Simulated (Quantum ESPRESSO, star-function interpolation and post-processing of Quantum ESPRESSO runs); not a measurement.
# Band filling, conductivity mass and thermopower of degenerate n-type cubic BN

Cubic boron nitride is a wide-gap semiconductor considered for power and ultraviolet devices, whose contact layers need as many electrons as the crystal will take. At a degenerate density the Fermi level lies inside the conduction band. Its height above the band edge affects contact barriers and the onset of absorption, while the carrier mass and the thermopower are what transport measurements on such a layer would be read for. We work out all three for the zincblende phase at 300 K.

## Filling the valleys

The conduction band has its minima at the X points, in g equivalent valleys. Each is an ellipsoid with one longitudinal mass m_l and two transverse masses m_t. Rescaling the axes turns it into a sphere of the same volume, with the geometric-mean mass

m_d = (m_l m_t²)^(1/3).

At T = 0 each valley holds n/g electrons, two per state in k, so that

k_F = (3π²n/g)^(1/3).

The first approximation is a parabolic band, which gives

E₀ = ħ²k_F²/2m_d.

Kane's form, E(1 + αE) = ħ²k²/2m_d, allows the band to flatten with energy. Its Fermi energy is

E_F = [√(1 + 4αE₀) − 1]/2α ≈ E₀(1 − αE₀).

Differentiating the same form gives the velocity mass ħk/v = m(1 + 2αE_F). We compute with the parabola and keep Kane's form to judge the error.

At finite temperature and fixed n, the Sommerfeld expansion lowers the chemical potential by (π²/6)(k_BT)² D′/D, where D is the density of states. For a parabola D ∝ √E, hence

μ = E₀ − (π²/12)(k_BT)²/E₀.

## Mass and thermopower in transport

A current along a fixed axis adds up the inverse masses of differently oriented valleys. The conductivity mass is therefore a harmonic mean:

m_c = 3/(1/m_l + 2/m_t).

For the thermopower we use Mott's formula,

S = (π²/3)(k_B²T/q) d ln σ(E)/dE, taken at E_F.

With a constant relaxation time τ, σ ∝ k³/m ∝ E^(3/2) for a parabola. The derivative is (3/2)/E_F, and

S = (π²/2)(k_B/q)(k_BT/E_F), with q = −e for electrons.

## The numbers for cubic BN

The masses come from a density-functional calculation with the PBEsol functional; its starting structure was taken from the Materials Project. The density and the temperature are chosen.

| quantity | symbol | value | unit | origin |
| --- | --- | --- | --- | --- |
| temperature | T | 300 | K | chosen condition |
| electron density | n | 3.00×10²⁰ | cm⁻³ | chosen condition |
| longitudinal mass of the conduction valley at the X point | m_l | 0.894 | m₀ | computed [1] |
| transverse mass (twofold) of the conduction valley at the X point | m_t | 0.295 | m₀ | computed [1] |
| number of equivalent valleys | g | 3 | – | computed [1] |
| non-parabolicity α of E(1 + αE) = ħ²k²/2m, from the computed band at two small steps from the extremum, mean over the light directions, conduction valley (context) | α | 0.057 | 1/eV | computed [1] |

[1] Computed: Quantum ESPRESSO 7.5, DFT PBEsol, scalar-relativistic, plane waves, GBRV ultrasoft pseudopotentials.

Constants: k_B = 8.6173×10⁻⁵ eV/K; ħ^2/2m_0 = 3.81 eV Å².

The thermal energy is

k_BT = 8.6173×10⁻⁵ eV/K × 300 K = 0.02585 eV.

The density-of-states mass of one valley is

m_d = (0.894 × 0.295²)^(1/3) m₀ = 0.427 m₀.

With 1 cm⁻³ = 10⁻²⁴ Å⁻³, the Fermi wave number is

k_F = (3π² × 3.00×10²⁰ × 10⁻²⁴ / 3)^(1/3) Å⁻¹ = 0.1436 Å⁻¹.

The parabolic Fermi energy follows, with ħ²/2m₀ = 3.81 eV Å²:

E₀ = 3.81 × 0.1436² / 0.427 eV = 0.1840 eV.

This is about seven times k_BT, so the Sommerfeld term is a small correction:

μ = 0.1840 − (π²/12) × 0.02585² / 0.1840 eV = 0.1810 eV.

For the thermopower, k_B in eV/K is numerically k_B/e in V/K, and a factor 10⁶ converts to microvolts:

S = −(π²/2) × 8.6173×10⁻⁵ × 10⁶ × 0.02585 / 0.1840 μV/K = −59.7 μV/K.

The conductivity mass at the band edge is

m_c = 3/(1/0.894 + 2/0.295) m₀ = 0.380 m₀.

| step | symbol | value | unit |
| --- | --- | --- | --- |
| thermal energy | k_BT | 0.02585 | eV |
| density-of-states mass of one valley | m_d | 0.427 | m₀ |
| Fermi wave number of the equivalent sphere | k_F | 0.1436 | 1/Å |
| parabolic Fermi energy at T = 0 | E_0 | 0.1840 | eV |
| chemical potential inside the band, parabolic, with the Sommerfeld term | μ_par | 0.1810 | eV |
| thermopower by Mott's formula, parabolic | S_par | −59.7 | μV/K |
| conductivity mass at the band edge | m_c | 0.380 | m₀ |

## How far the estimate holds

The reference is a Boltzmann transport calculation over the full computed band, with rigid bands and a constant relaxation time. It uses the same functional, so it tests the ellipsoidal valley and not the computed masses themselves.

| quantity | estimate | reference | unit | estimate less reference |
| --- | --- | --- | --- | --- |
| chemical potential from the band edge, parabolic | 0.1810 | 0.1807 (a) | eV | +3.0×10⁻⁴ (+0.2 %) |
| conductivity mass ne²τ/σ | 0.380 | 0.405 (a) | m₀ | −0.025 (−6.2 %) |
| thermopower, parabolic | −59.7 | −59.6 (a) | μV/K | −0.10 (−0.2 %) |

(a) Full calculation: star-function interpolation and post-processing of Quantum ESPRESSO runs, DFT PBEsol, scalar-relativistic, plane waves, GBRV ultrasoft pseudopotentials.

The chemical potential and the thermopower agree with the reference, more closely than the model can claim. Since αE₀ is about 0.01, Kane's form would lower the Fermi level by some 2 meV, several times the difference found. The terms dropped from Mott's formula are of relative order (k_BT/E_F)², or about 2 per cent. Small errors must partly cancel here.

The conductivity mass is 6.2 % too low. Kane's correction has the right sign, but 2αE_F is only about 0.02, a third of the miss.

The full calculation shows where the miss arises: at low density its conductivity mass lies within about 2 per cent of the band-edge value, and it rises as the valley fills. The miss therefore comes mainly from velocities that change with filling, not from the conductivity mass at the edge.

The shape of the reference band differs from the ellipsoids, however. At low density its density-of-states mass is about 7 per cent below theirs, although both rest on the same functional. The reference band thus starts lighter and gains mass faster with filling than the small-step α implies. In the Fermi level these two effects nearly cancel at the chosen density, which helps to explain the close agreement there.

The likely source is the interpolation, which starts from bands computed on a 16 × 16 × 16 mesh. The shortest reciprocal lattice vectors of this crystal are roughly 3 Å⁻¹ long, so the computed points lie about 0.2 Å⁻¹ apart, more than k_F. The electron pocket contains little more than its central point, and the shape and velocities inside it rest on the interpolation. How much of the 6.2 % is true flattening of the band and how much is interpolation is not separated here. The comparison therefore cannot test the conductivity mass to better than several per cent.

For a real sample, larger doubts lie outside this comparison. E₀ varies as 1/m_d and as n^(2/3), so a mass error of 10 per cent, reasonable for a semilocal functional, moves the Fermi level by about 0.02 eV. If the donors are deep or compensated, the electron density also falls below the donor density.

The thermopower depends most on scattering. For τ ∝ E^r it scales as r + 3/2: acoustic phonons (r = −1/2) would reduce its magnitude by a third, and weakly screened ionised impurities (r = 3/2) would double it. The value of about −60 μV/K thus belongs to the constant-τ model, whereas a band filling of about 0.18 eV and a mass near 0.4 m₀ follow from the bands.

Because the gap is indirect, from Γ to X, a phonon can take an electron from the valence-band top to any empty state in the valley. The filling therefore shifts the indirect absorption edge by about E_F, with no added valence-band dispersion. Many-body narrowing of the gap acts against this shift; the rigid bands used here leave it out.

Measured cost of this study's runs, whether or not they are used above (Quantum ESPRESSO's pw.x, PBEsol, BN, 2 atoms, cutoff 45 Ry), all on 3 MPI ranks of Intel Xeon at 2.80GHz (Skylake/Cascade Lake), shared host:

| run | k-mesh | dense mesh | wall time |
| --- | --- | --- | --- |
| cell relaxation | 8×8×8 | – | 8.2 s |
| relaxation of atoms | 8×8×8 | – | 4.1 s |
| SCF | 8×8×8 | – | 4.2 s |
| states at fixed density | 16×16×16 | 16×16×16 | 11 s |
| bands at fixed density | – | – | 6.3 s |

Each time is that of one step. Some steps read the files of earlier runs, which need not all be listed here.
